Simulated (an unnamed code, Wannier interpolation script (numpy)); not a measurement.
## Strain and the Hall conductivities of CdAu

Aim: follow the Hall conductivities of CdAu as the cell is strained.

Program: the unnamed code. Level of theory: PBE, plane waves, spinors with spin–orbit coupling; Wannier interpolation. Results are calculated unless marked as measured.

This is a report of a sequence of runs, with most program output left out.

## 1. The starting structure

Symmetry: Pm-3m, No. 221, cubic system. Conventional cell: a = 3.320 Å, b = 3.320 Å, c = 3.320 Å, α = 90.00°, β = 90.00°, γ = 90.00°. Nearest to Cd lie 8 Au at 2.88 Å. Nearest to Au lie 8 Cd at 2.88 Å. Farther neighbours are not listed.

The cell is taken from the Crystallography Open Database. 

## 2. Self-consistent run, the unnamed code

A spin Hall current needs spin–orbit coupling here, so the states are spinors from the start. The run fixes the density and the energy scale for the windows of the Wannier step. A path through the zone is solved too, as a test for the model.

Contents of input.yaml:

```yaml
crystal:
  lattice:
    - [3.32, 0.0, 0.0]
    - [0.0, 3.32, 0.0]
    - [0.0, 0.0, 3.32]
  atoms:
    - { symbol: Cd, position: [0.5, 0.5, 0.5] }
    - { symbol: Au, position: [0.0, 0.0, 0.0] }
kpoints:
  mp_grid: { grid: [6, 6, 6] }
  band_path:
    path:
      - [0.0, 0.0, 0.0]
      - [0.0, 0.5, 0.0]
      - [0.5, 0.5, 0.0]
      - [0.0, 0.0, 0.0]
      - [0.5, 0.5, 0.5]
      - [0.0, 0.5, 0.0]
    npoints: 15
scf:
  occupations: { method: fermi_dirac, width: 0.05 }
  n_extra_bands: 15
  max_iter: 120
hamiltonian:
  xc: pbe
magnetization:
  noncollinear: true
  spin_orbit: true
output:
  write_bands: true
  eigenvalues: true
checkpoint:
  write: ck
```

On the command line:

```sh
$ dft run input.yaml --threads 2 --pin off --max-ram 5120MiB --backend cpu --events-out ev --progress --plain --runs-dir out
```

Elapsed: 13 s, on 2 threads of Arm Neoverse V1, shared host; peak memory 0.44 GiB; 25 s of CPU time.

This step gave:

```
Fermi energy : 18.60 eV
```

The run, held to time reversal, converged; its Fermi energy lies at 18.60 eV on this program's zero.

## 3. The Wannier set

Hall sums need up to millions of k-points, far too many to solve directly. Wannier functions carry the Hamiltonian from a coarse mesh to any point. States in the frozen window are kept exactly on the mesh, and the wide outer window gives the s and p orbitals states to project on.

Trial orbitals: Cd 5s, Cd 5p, Cd 4d, Au 6s, Au 6p and Au 5d (36 spinor functions). The windows are counted from the Fermi energy of the run before: outer to 35.8 eV above it, frozen to 3.0 eV.

input.yaml, the sections that differ from step 2:

```yaml
kpoints:
  mp_grid: { grid: [6, 6, 6] }
checkpoint:
  read: ck
output:
  wannier:
    kmesh: [4, 4, 4]
    projections:
      - { species: Cd, l: s, shell: 5 }
      - { species: Cd, l: p, shell: 5 }
      - { species: Cd, l: d, shell: 4 }
      - { species: Au, l: s, shell: 6 }
      - { species: Au, l: p, shell: 6 }
      - { species: Au, l: d, shell: 5 }
    seedname: w
    disentanglement: { window: [8.58, 54.43], frozen_window: [8.58, 21.6] }
# crystal, scf, hamiltonian, magnetization: as in step 2
```

Elapsed: 25 s, on 2 threads; peak memory 0.64 GiB; 48 s of CPU time.

The run warns that some states missed the solver's threshold; the test on the path below shows whether that reached the model.

The run wrote the overlaps, projections and energies for the next step.

## 4. Interpolation on dense meshes

Now the model is summed over the zone. Several meshes show the convergence; the finer ones use the symmetry of the state to skip equivalent points.

A script picks the subspace from the projections, lowers the spread by a short descent, and takes spin and orbital operators from the orthonormalised projections. Pairs of states closer than 0.02 eV are damped in the spin and orbital sums (the key broadening serves the optics alone). Meshes are rounded to multiples of the Wannier mesh, and the results are averaged over the point group, which imposes its zeros and equalities. The tops of the windows are set anew from the energies on the Wannier mesh. 

Contents of berry.in:

```
seed = w
model = projections
fermi_energy = 18.59745
temperature = 100
threads = 2
electrons = 23
meshes = 20 20 20  44 44 44  64 64 64
reduce_mesh = true
outer_window = 8.58 53.54
frozen_window = 8.58 21.60
subspace_iterations = 15
spread_steps = 150
start = atomic
broadening = 0.1
bands_file = bands.tsv
path = 0 0 0  0 0.5 0  0.5 0.5 0  0 0 0  0.5 0.5 0.5  0 0.5 0
check_window = 1.5
```

On the command line:

```sh
$ python berry.py berry.in
```

Run time: 46 s. Hardware: 2 threads; peak memory 0.33 GiB; 83 s of CPU time.

The model misses the run's bands near the Fermi energy by more than 50 meV r.m.s. or 400 meV, so its sums are not taken as properties.

Read from the output:

* least singular value of the projections: 0.1182
* miss along the path near the Fermi energy, r.m.s.: 0.1124 eV
* miss along the path near the Fermi energy, largest: 0.2717 eV

## 5. SCF on spinors, the unnamed code

The cell is changed (volume strain -0.060, counted from the unstrained cell), and the chain is run anew.

The cell differs from the one that the last finished run ended in (a 3.320 → 3.252 Å, b 3.320 → 3.252 Å, c 3.320 → 3.252 Å).

input.yaml, the sections that differ from step 3:

```yaml
crystal:
  lattice:
    - [3.25222588, 0.0, 0.0]
    - [0.0, 3.25222588, 0.0]
    - [0.0, 0.0, 3.25222588]
  atoms:
    - { symbol: Cd, position: [0.5, 0.5, 0.5] }
    - { symbol: Au, position: [0.0, 0.0, 0.0] }
kpoints:
  mp_grid: { grid: [7, 7, 7] }
  band_path:
    path:
      - [0.0, 0.0, 0.0]
      - [0.0, 0.5, 0.0]
      - [0.5, 0.5, 0.0]
      - [0.0, 0.0, 0.0]
      - [0.5, 0.5, 0.5]
      - [0.0, 0.5, 0.0]
    npoints: 15
output:
  write_bands: true
  eigenvalues: true
checkpoint:
  write: ck
# scf, hamiltonian, magnetization: as in step 3
```

On the command line:

```sh
$ dft run input.yaml --threads 2 --pin off --max-ram 5120MiB --backend cpu --events-out ev --progress --plain --runs-dir out
```

It took 14 s on 2 threads; peak memory 0.43 GiB.

Read from the output:

* Fermi energy: 20.27 eV

The run, held to time reversal, converged; its Fermi energy lies at 20.27 eV on this program's zero.

## 6. The Wannier set

The Wannier step is made anew for this run.

Trial orbitals: Cd 5s, Cd 5p, Cd 4d, Au 6s, Au 6p and Au 5d (36 spinor functions). The windows are counted from the Fermi energy of the run before: outer to 37.3 eV above it, frozen to 3.0 eV.

input.yaml, the sections that differ from step 5:

```yaml
kpoints:
  mp_grid: { grid: [7, 7, 7] }
checkpoint:
  read: ck
output:
  wannier:
    kmesh: [4, 4, 4]
    projections:
      - { species: Cd, l: s, shell: 5 }
      - { species: Cd, l: p, shell: 5 }
      - { species: Cd, l: d, shell: 4 }
      - { species: Au, l: s, shell: 6 }
      - { species: Au, l: p, shell: 6 }
      - { species: Au, l: d, shell: 5 }
    seedname: w
    disentanglement:
      window: [9.57, 57.61]
      frozen_window: [9.57, 23.27]
      conv_tol: 1.0e-07
      mix: 1.0
    minimise: true
    conv_tol: 1.0e-05
    max_iter: 1500
    write_tb: true
# crystal, scf, hamiltonian, magnetization: as in step 5
```

It took 29 s on 2 threads; peak memory 0.63 GiB.

Numbers from this step:

| Property | Result |
| --- | --- |
| gauge-invariant spread | 25.80 Å² |
| total spread | 31.84 Å² |
| line searches of the spread | 34 |
| subspace iterations | 36 |
| mean miss of frozen states between mesh points | 0.01910 eV |

The run warns that some states missed the solver's threshold; the test on the path below shows whether that reached the model.

## 7. Sums over the zone

The script again builds its own model from the overlaps and sums it.

Edit berry.in of step 4 so:

```diff
@@ -2,3 +2,3 @@
 model = projections
-fermi_energy = 18.59745
+fermi_energy = 20.27311
 temperature = 100
@@ -8,4 +8,4 @@
 reduce_mesh = true
-outer_window = 8.58 53.54
-frozen_window = 8.58 21.60
+outer_window = 9.57 56.22
+frozen_window = 9.57 23.27
 subspace_iterations = 15
```

On the command line:

```sh
$ python berry.py berry.in
```

Run time: 43 s. Hardware: 2 threads; peak memory 0.33 GiB; 78 s of CPU time.

The model misses the run's bands near the Fermi energy by more than 50 meV r.m.s. or 400 meV, so its sums are not taken as properties.

Numbers from this step:

* least singular value of the projections: 0.1093
* miss along the path near the Fermi energy, r.m.s.: 0.1303 eV
* miss along the path near the Fermi energy, largest: 0.2974 eV

## 8. The state with spin–orbit coupling, the unnamed code

The cell is changed (volume strain +0.060, counted from the unstrained cell), and the chain is run anew.

The cell differs from the one that the last finished run ended in (a 3.252 → 3.385 Å, b 3.252 → 3.385 Å, c 3.252 → 3.385 Å).

input.yaml, the sections that differ from step 6:

```yaml
crystal:
  lattice:
    - [3.38511457, 0.0, 0.0]
    - [0.0, 3.38511457, 0.0]
    - [0.0, 0.0, 3.38511457]
  atoms:
    - { symbol: Cd, position: [0.5, 0.5, 0.5] }
    - { symbol: Au, position: [0.0, 0.0, 0.0] }
kpoints:
  mp_grid: { grid: [6, 6, 6] }
  band_path:
    path:
      - [0.0, 0.0, 0.0]
      - [0.0, 0.5, 0.0]
      - [0.5, 0.5, 0.0]
      - [0.0, 0.0, 0.0]
      - [0.5, 0.5, 0.5]
      - [0.0, 0.5, 0.0]
    npoints: 15
output:
  write_bands: true
  eigenvalues: true
checkpoint:
  write: ck
# scf, hamiltonian, magnetization: as in step 6
```

On the command line:

```sh
$ dft run input.yaml --threads 2 --pin off --max-ram 5120MiB --backend cpu --events-out ev --progress --plain --runs-dir out
```

Wall time 14 s (2 threads); peak memory 0.45 GiB.

Numbers from this step:

- Fermi energy: 17.21 eV

The run, held to time reversal, converged; its Fermi energy lies at 17.21 eV on this program's zero.

## 9. The Wannier set

Trial orbitals: Cd 5s, Cd 5p, Cd 4d, Au 6s, Au 6p and Au 5d (36 spinor functions). The windows are counted from the Fermi energy of the run before: outer to 34.5 eV above it, frozen to 3.0 eV.

input.yaml, the sections that differ from step 8:

```yaml
kpoints:
  mp_grid: { grid: [6, 6, 6] }
checkpoint:
  read: ck
output:
  wannier:
    kmesh: [4, 4, 4]
    projections:
      - { species: Cd, l: s, shell: 5 }
      - { species: Cd, l: p, shell: 5 }
      - { species: Cd, l: d, shell: 4 }
      - { species: Au, l: s, shell: 6 }
      - { species: Au, l: p, shell: 6 }
      - { species: Au, l: d, shell: 5 }
    seedname: w
    disentanglement: { window: [7.49, 51.68], frozen_window: [7.49, 20.21] }
# crystal, scf, hamiltonian, magnetization: as in step 8
```

The job ended after 28 s (2 threads; peak memory 0.65 GiB).

The run warns that some states missed the solver's threshold; the test on the path below shows whether that reached the model.

The run wrote the overlaps, projections and energies for the next step.

## 10. Sums over the zone

Contents of berry.in:

```
seed = w
model = projections
fermi_energy = 17.21416
temperature = 100
threads = 2
electrons = 23
meshes = 20 20 20  40 40 40  60 60 60
reduce_mesh = true
outer_window = 7.49 51.16
frozen_window = 7.49 20.21
subspace_iterations = 15
spread_steps = 150
start = atomic
l_leaves_out = 2 5  # p shells of the metals
broadening = 0.1
bands_file = bands.tsv
path = 0 0 0  0 0.5 0  0.5 0.5 0  0 0 0  0.5 0.5 0.5  0 0.5 0
check_window = 1.5
```

On the command line:

```sh
$ python berry.py berry.in
```

Elapsed: 38 s, on 2 threads; peak memory 0.33 GiB.

The model misses the run's bands near the Fermi energy by more than 50 meV r.m.s. or 400 meV, so its sums are not taken as properties.

This step gave:

```
least singular value of the projections            : 0.1269
miss along the path near the Fermi energy, r.m.s.  : 0.1033 eV
miss along the path near the Fermi energy, largest : 0.2580 eV
```

## 11. Results

```
comparison : none obtained
```

**Reading.** Fewer than two runs gave values that stand (unstrained: the model missed its limits, volume strain -0.060: the model missed its limits and volume strain +0.060: the model missed its limits), so the series gives no comparison.

[Logs and program files are shortened in this print: banners, set-up blocks, solver, clock and traceback lines can be left out without a mark of their own.]

[Logs are printed without paths, hosts, clocks, repeated set-up lines and the standing remarks that a program may print on its own settings, such as how far it seeks lower states.]

[Hosts, paths, dates, database ids (printed as entryN), source tags and the programs' standing remarks are cut or masked in the printed files.]

[Where a cell is said to come from a database of computed structures, the database is the Materials Project.]

[Lattice constants of own cells that a recipe calls measured were typed without a cited source.]
